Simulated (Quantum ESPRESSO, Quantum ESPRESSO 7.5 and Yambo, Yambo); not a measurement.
# A GW chain in Yambo: MoSe2 (P6_3/mmc)

Wanted: ground state, empty states, screening and self-energy for MoSe2 (P6_3/mmc).

Calculated with Quantum ESPRESSO 7.5 and Yambo 5.3.0; PBE and many-body steps on it, plane waves.

Most raw output is cut from this account.

The database entry behind the starting cell has ideal inner coordinates that were not refined, so it need not match the best structure at ambient conditions.

**1. Set-up**

It takes space group P6_3/mmc (No. 194, hexagonal). Conventional cell: a = 3.288 Å, b = 3.288 Å, c = 12.900 Å, α = 90.00°, β = 90.00°, γ = 120.00°. Mo has 6 Se at 2.53 Å nearest. Nearest to Se lie 3 Mo at 2.53 Å. Farther neighbours and most contacts between anions are not listed.

Geometry: measured (diffraction); atoms relaxed with PBE. The runs that relaxed it are not among those shown.

**2. Ground state**

This step: Quantum ESPRESSO 7.5; DFT, PBE, plane waves, norm-conserving pseudopotentials.

The ground-state density comes first.

Contents of pw.in:

```
&control
  calculation = 'scf'
  prefix = 'x'
  outdir = 'o'
  pseudo_dir = 'pseudo'
/
&system
  ibrav = 0
  nat = 6
  ntyp = 2
  ecutwfc = 104.0
  nbnd = 69
  force_symmorphic = .true.
/
&electrons
  conv_thr = 1e-10
  electron_maxstep = 80
  mixing_beta = 0.5
/
ATOMIC_SPECIES
  Mo 95.95 Mo.upf
  Se 78.971 Se.upf
CELL_PARAMETERS angstrom
  3.2880000000 0.0000000000 0.0000000000
  -1.6440000000 2.8474915276 0.0000000000
  0.0000000000 0.0000000000 12.9000000000
ATOMIC_POSITIONS crystal
  Mo 0.3333333333 0.6666666667 0.2500000000
  Mo 0.6666666667 0.3333333333 0.7500000000
  Se 0.3333333333 0.6666666667 0.6202353616
  Se 0.6666666667 0.3333333333 0.1202353616
  Se 0.3333333333 0.6666666667 0.8797646383
  Se 0.6666666667 0.3333333333 0.3797646384
K_POINTS automatic
  6 6 2 0 0 0
```

Command:

```sh
OMP_NUM_THREADS=1 mpirun -n 8 pw.x -nk 8 -in pw.in > pw.out
```

Wall time 66 s (8 MPI ranks of Arm Neoverse V2, shared host); peak memory 1.7 GiB; 8.4 min of CPU time.

This step gave:

| Item | Value |
| --- | --- |
| total energy | -40647.0937 eV |
| gap | 0.8434 eV |
| k of the valence top | 0, 0, 0 |
| k of the conduction bottom | 0.1667, 0.1667, 0 |
| least direct gap | 1.442 eV |

The gap is indirect, with the least direct gap 0.60 eV higher.

**3. Bands along the symmetry lines**

The cheap functional maps the bands first; the places of the edges decide which points the dearer methods must see.

Contents of pw.in:

```
&control
  calculation = 'bands'
  prefix = 'x'
  outdir = 'o'
  pseudo_dir = 'pseudo'
/
&system
  ibrav = 0
  nat = 6
  ntyp = 2
  ecutwfc = 104.0
  nbnd = 68
  force_symmorphic = .true.
/
&electrons
  conv_thr = 1e-9
  electron_maxstep = 80
  diago_full_acc = .true.
  diago_thr_init = 5e-6
/
ATOMIC_SPECIES
  Mo 95.95 Mo.upf
  Se 78.971 Se.upf
CELL_PARAMETERS angstrom
  3.2880000000 0.0000000000 0.0000000000
  -1.6440000000 2.8474915276 0.0000000000
  0.0000000000 0.0000000000 12.9000000000
ATOMIC_POSITIONS crystal
  Mo 0.3333333333 0.6666666667 0.2500000000
  Mo 0.6666666667 0.3333333333 0.7500000000
  Se 0.3333333333 0.6666666667 0.6202353616
  Se 0.6666666667 0.3333333333 0.1202353616
  Se 0.3333333333 0.6666666667 0.8797646383
  Se 0.6666666667 0.3333333333 0.3797646384
K_POINTS crystal
  75
  0.00000000 0.00000000 0.00000000 1
  0.06250000 0.00000000 0.00000000 1
  0.12500000 0.00000000 0.00000000 1
  0.18750000 0.00000000 0.00000000 1
  0.25000000 0.00000000 0.00000000 1
  0.31250000 0.00000000 0.00000000 1
  0.37500000 0.00000000 0.00000000 1
  0.43750000 0.00000000 0.00000000 1
  0.50000000 0.00000000 0.00000000 1
  0.47916667 0.04166667 0.00000000 1
  0.45833333 0.08333333 0.00000000 1
  0.43750000 0.12500000 0.00000000 1
  0.41666666 0.16666666 0.00000000 1
  0.39583333 0.20833333 0.00000000 1
  0.37500000 0.25000000 0.00000000 1
  0.35416666 0.29166666 0.00000000 1
  0.33333333 0.33333333 0.00000000 1
  0.29166666 0.29166666 0.00000000 1
  0.25000000 0.25000000 0.00000000 1
  0.20833333 0.20833333 0.00000000 1
  0.16666666 0.16666666 0.00000000 1
  0.12500000 0.12500000 0.00000000 1
  0.08333333 0.08333333 0.00000000 1
  0.04166667 0.04166667 0.00000000 1
  0.00000000 0.00000000 0.00000000 1
  0.00000000 0.00000000 0.06250000 1
  0.00000000 0.00000000 0.12500000 1
  0.00000000 0.00000000 0.18750000 1
  0.00000000 0.00000000 0.25000000 1
  0.00000000 0.00000000 0.31250000 1
  0.00000000 0.00000000 0.37500000 1
  0.00000000 0.00000000 0.43750000 1
  0.00000000 0.00000000 0.50000000 1
  0.06250000 0.00000000 0.50000000 1
  0.12500000 0.00000000 0.50000000 1
  0.18750000 0.00000000 0.50000000 1
  0.25000000 0.00000000 0.50000000 1
  0.31250000 0.00000000 0.50000000 1
  0.37500000 0.00000000 0.50000000 1
  0.43750000 0.00000000 0.50000000 1
  0.50000000 0.00000000 0.50000000 1
  0.47916667 0.04166667 0.50000000 1
  0.45833333 0.08333333 0.50000000 1
  0.43750000 0.12500000 0.50000000 1
  0.41666666 0.16666666 0.50000000 1
  0.39583333 0.20833333 0.50000000 1
  0.37500000 0.25000000 0.50000000 1
  0.35416666 0.29166666 0.50000000 1
  0.33333333 0.33333333 0.50000000 1
  0.29166666 0.29166666 0.50000000 1
  0.25000000 0.25000000 0.50000000 1
  0.20833333 0.20833333 0.50000000 1
  0.16666666 0.16666666 0.50000000 1
  0.12500000 0.12500000 0.50000000 1
  0.08333333 0.08333333 0.50000000 1
  0.04166667 0.04166667 0.50000000 1
  0.00000000 0.00000000 0.50000000 1
  0.50000000 0.00000000 0.50000000 1
  0.50000000 0.00000000 0.43750000 1
  0.50000000 0.00000000 0.37500000 1
  0.50000000 0.00000000 0.31250000 1
  0.50000000 0.00000000 0.25000000 1
  0.50000000 0.00000000 0.18750000 1
  0.50000000 0.00000000 0.12500000 1
  0.50000000 0.00000000 0.06250000 1
  0.50000000 -0.00000000 0.00000000 1
  0.33333333 0.33333333 0.50000000 1
  0.33333333 0.33333333 0.43750000 1
  0.33333333 0.33333333 0.37500000 1
  0.33333333 0.33333333 0.31250000 1
  0.33333333 0.33333333 0.25000000 1
  0.33333333 0.33333333 0.18750000 1
  0.33333333 0.33333333 0.12500000 1
  0.33333333 0.33333333 0.06250000 1
  0.33333333 0.33333333 0.00000000 1
```

Wall time 58 s (8 MPI ranks); peak memory 1.5 GiB.

This step gave:

- gap: 0.8434 eV
- k of the valence top: 0, 0, 0
- k of the conduction bottom: 0.1667, 0.1667, 0
- least direct gap: 1.442 eV

The gap is 0.843 eV, as in the run before at this level.

The electronic bands at the labelled points (eV, zero at the top of the highest filled band):

```
    point  band 59  band 60  band 61  band 62  band 63  band 64  band 65  band 66
        Γ    -1.45    -1.11    -0.76     0.00     2.49     2.49     2.57     2.57
  halfway    -1.68    -1.31    -1.27    -1.14     1.18     1.77     1.99     2.03
        M    -1.17    -1.13    -1.07    -0.86     1.58     1.62     1.83     2.17
  halfway    -2.51    -2.05    -0.73    -0.51     1.45     1.59     2.16     2.23
        K    -2.37    -2.37    -0.47    -0.26     1.18     1.18     1.62     2.67
  halfway    -1.44    -1.30    -1.12    -1.07     0.84     1.71     1.71     1.76
        Γ    -1.45    -1.11    -0.76     0.00     2.49     2.49     2.57     2.57
  halfway    -1.46    -1.46    -0.44    -0.04     2.50     2.50     2.54     2.54
        A    -1.47    -1.47    -0.17    -0.17     2.51     2.51     2.51     2.51
  halfway    -1.72    -1.72    -1.14    -1.14     1.51     1.51     1.89     1.89
        L    -1.11    -1.11    -1.00    -1.00     1.60     1.60     2.01     2.01
  halfway    -2.33    -2.33    -0.62    -0.62     1.53     1.53     2.20     2.20
        H    -2.57    -2.57    -0.38    -0.38     1.19     1.19     2.11     2.11
  halfway    -1.44    -1.44    -1.09    -1.09     1.19     1.19     1.85     1.85
        A    -1.47    -1.47    -0.17    -0.17     2.51     2.51     2.51     2.51
jump to L    -1.11    -1.11    -1.00    -1.00     1.60     1.60     2.01     2.01
  halfway    -1.15    -1.09    -1.08    -0.90     1.58     1.62     1.88     2.13
        M    -1.17    -1.13    -1.07    -0.86     1.58     1.62     1.83     2.17
jump to H    -2.57    -2.57    -0.38    -0.38     1.19     1.19     2.11     2.11
  halfway    -2.46    -2.46    -0.45    -0.30     1.19     1.19     1.76     2.51
        K    -2.37    -2.37    -0.47    -0.26     1.18     1.18     1.62     2.67
```

**4. Empty states on the mesh, 3×3×1 mesh, 158 bands**

The sums over transitions need many empty states on a uniform mesh; this step solves for them.

Contents of pw.in:

```
&control
  calculation = 'nscf'
  prefix = 'x'
  outdir = 'o'
  pseudo_dir = 'pseudo'
/
&system
  ibrav = 0
  nat = 6
  ntyp = 2
  ecutwfc = 104.0
  nbnd = 158
  force_symmorphic = .true.
/
&electrons
  conv_thr = 1e-9
  electron_maxstep = 80
  diago_full_acc = .true.
  diago_thr_init = 5e-6
/
ATOMIC_SPECIES
  Mo 95.95 Mo.upf
  Se 78.971 Se.upf
CELL_PARAMETERS angstrom
  3.2880000000 0.0000000000 0.0000000000
  -1.6440000000 2.8474915276 0.0000000000
  0.0000000000 0.0000000000 12.9000000000
ATOMIC_POSITIONS crystal
  Mo 0.3333333333 0.6666666667 0.2500000000
  Mo 0.6666666667 0.3333333333 0.7500000000
  Se 0.3333333333 0.6666666667 0.6202353616
  Se 0.6666666667 0.3333333333 0.1202353616
  Se 0.3333333333 0.6666666667 0.8797646383
  Se 0.6666666667 0.3333333333 0.3797646384
K_POINTS automatic
  3 3 1 0 0 0
```

Command:

```sh
OMP_NUM_THREADS=1 mpirun -n 8 pw.x -nk 4 -in pw.in > pw.out
```

The job ended after 16 s (8 MPI ranks; peak memory 1.1 GiB).

Numbers from this step:

| Item | Value |
| --- | --- |
| gap | 1.184 eV |
| k of the valence top | 0, 0, 0 |
| k of the conduction bottom | 0.3333, 0.3333, 0 |
| least direct gap | 1.442 eV |
| k points computed | 3 |
| lowest point of the top converged band, above the valence top | 40.40 eV |

On this mesh the gap is 1.184 eV. The earlier step found 0.843 eV, so this mesh misses an edge.

**5. Conversion and set-up**

This step: Yambo 5.3.0; conversion and set-up on PBE, plane waves, norm-conserving pseudopotentials.

The states are converted to the many-body program's format and the q mesh is built.

Command:

```sh
(cd o/x.save; p2y > p2y.log; mv SAVE ../..); yambo > setup.log
```

**6. Screening and self-energy, 3×3×1 mesh, 158 bands, screening to 95.2 eV**

G0W0 replaces the xc potential by the self-energy, built once from these orbitals. Only a window of levels is corrected, while the sums run over the empty bands that the input names.

This step: G0W0 on PBE, plane waves, norm-conserving pseudopotentials.

Contents of gw1.in:

```
HF_and_locXC
gw0
dyson
ppa
em1d
rim_cut
RandQpts= 1000000
RandGvec= 1 RL
EXXRLvcs= 104 Ry
VXCRLvcs= 416 Ry
Chimod= "HARTREE"
% BndsRnXp
 1 | 158 |
%
NGsBlkXp= 7 Ry
% LongDrXp
 1 | 1 | 1 |
%
% GbndRnge
 1 | 158 |
%
DysSolver= "n"
ExtendOut
PPAPntXp= 27.21138 eV
% QPkrange
 1 | 1 | 61 | 64 |
 3 | 3 | 61 | 64 |
%
```

Command:

```sh
OMP_NUM_THREADS=2 mpirun -n 4 yambo -F gw1.in -J gw1 -C gw1 > gw1.log
```

This step gave:

```yaml
g0w0_gap_on_the_points_computed: 1.734 eV
starting_gap_on_the_mesh: 1.184 eV
k_of_the_valence_top: 0, 0, 0
k_of_the_conduction_bottom: 0.3333, 0.3333, 0
least_direct_g0w0_gap_on_the_computed_points: 1.990 eV
z_at_the_valence_top: 0.7831
z_at_the_conduction_bottom: 0.7759
```

The gap on the mesh goes from 1.18 eV to 1.73 eV, a correction of +0.55 eV. The start differs from the 0.84 eV found before because the two sample other k points.

Limits: finite bands, cutoff and mesh; no spin-orbit coupling; coarse k mesh. v1 is the top filled band, c1 the lowest empty one. Levels before and after the correction, in eV, zero at the valence-band top of each column:

```
           conduction bottom  valence top
Kohn-Sham               1.18         0.00
     G0W0               1.73         0.00
```

```
                           level  energy (eV)
Kohn-Sham                   Γ v2       -0.758
Kohn-Sham                   Γ v1        0.000
Kohn-Sham                Γ c1-c2        2.493
Kohn-Sham     (0.333 0.333 0) v2       -0.469
Kohn-Sham     (0.333 0.333 0) v1       -0.258
Kohn-Sham  (0.333 0.333 0) c1-c2        1.184
     G0W0                   Γ v2       -1.159
     G0W0                   Γ v1        0.000
     G0W0                Γ c1-c2        2.947
     G0W0     (0.333 0.333 0) v2       -0.531
     G0W0     (0.333 0.333 0) v1       -0.256
     G0W0  (0.333 0.333 0) c1-c2        1.734
```

**7. Where the time went**

Times are wall times on the hardware named with each run, good to a factor of about two.

```
                          step   time  memory (GiB)
                  ground state   66 s           1.7
bands along the symmetry lines   58 s           1.5
      empty states on the mesh   16 s           1.1
```

**8. Summary of results**

| Quantity | Value |
| --- | --- |
| PBE gap | 0.84 eV, indirect |
| G0W0 gap on the mesh | 1.73 eV |
| G0W0 gap over the zone (rigid shift) | 1.39 eV |
| GW settings | 3×3×1 mesh, 158 bands, screening to 95.2 eV, Godby-Needs plasmon pole |
| known limits | not at the basis limit; no spin-orbit coupling; coarse k mesh |

G0W0 moves the gap on the mesh from 1.18 eV to 1.73 eV (+0.55 eV), with Z of 0.78 and 0.78 at the edges. The mesh misses the band edges by 0.34 eV in all; a rigid shift gives 1.39 eV for the zone. Only 2 of the mesh's irreducible points were corrected, so a valley elsewhere could overtake. Bands and cutoff are finite, so the gap is not at the basis limit. The miss can reach some tenths of an eV and take either sign; the mesh is an error of its own. In the G0W0 run levels were corrected at 2 k points alone, so a gap called «on the mesh» is the least over those, and an edge elsewhere would be missed. A denser mesh or path gives a starting gap of 0.84 eV: the GW mesh misses a band edge, so its gaps are not the fundamental one. The 3×3×1 mesh is coarse for this cell, which bears on the long-range parts of exchange and screening. The many-body steps are scalar-relativistic: spin-orbit coupling is not in them.

[Paths, hosts, dates, memory and timing lines, banners, echoed tables and standing remarks are left out of the program output.]

[Logs are printed without paths, hosts, clocks, repeated set-up lines and the standing remarks that a program may print on its own settings, such as how far it seeks lower states.]

[Runs of the session that timed out or met a known fault of the program may be left out.]

[Hosts, paths, dates, database ids (printed as entryN), source tags and the programs' standing remarks are cut or masked in the printed files.]
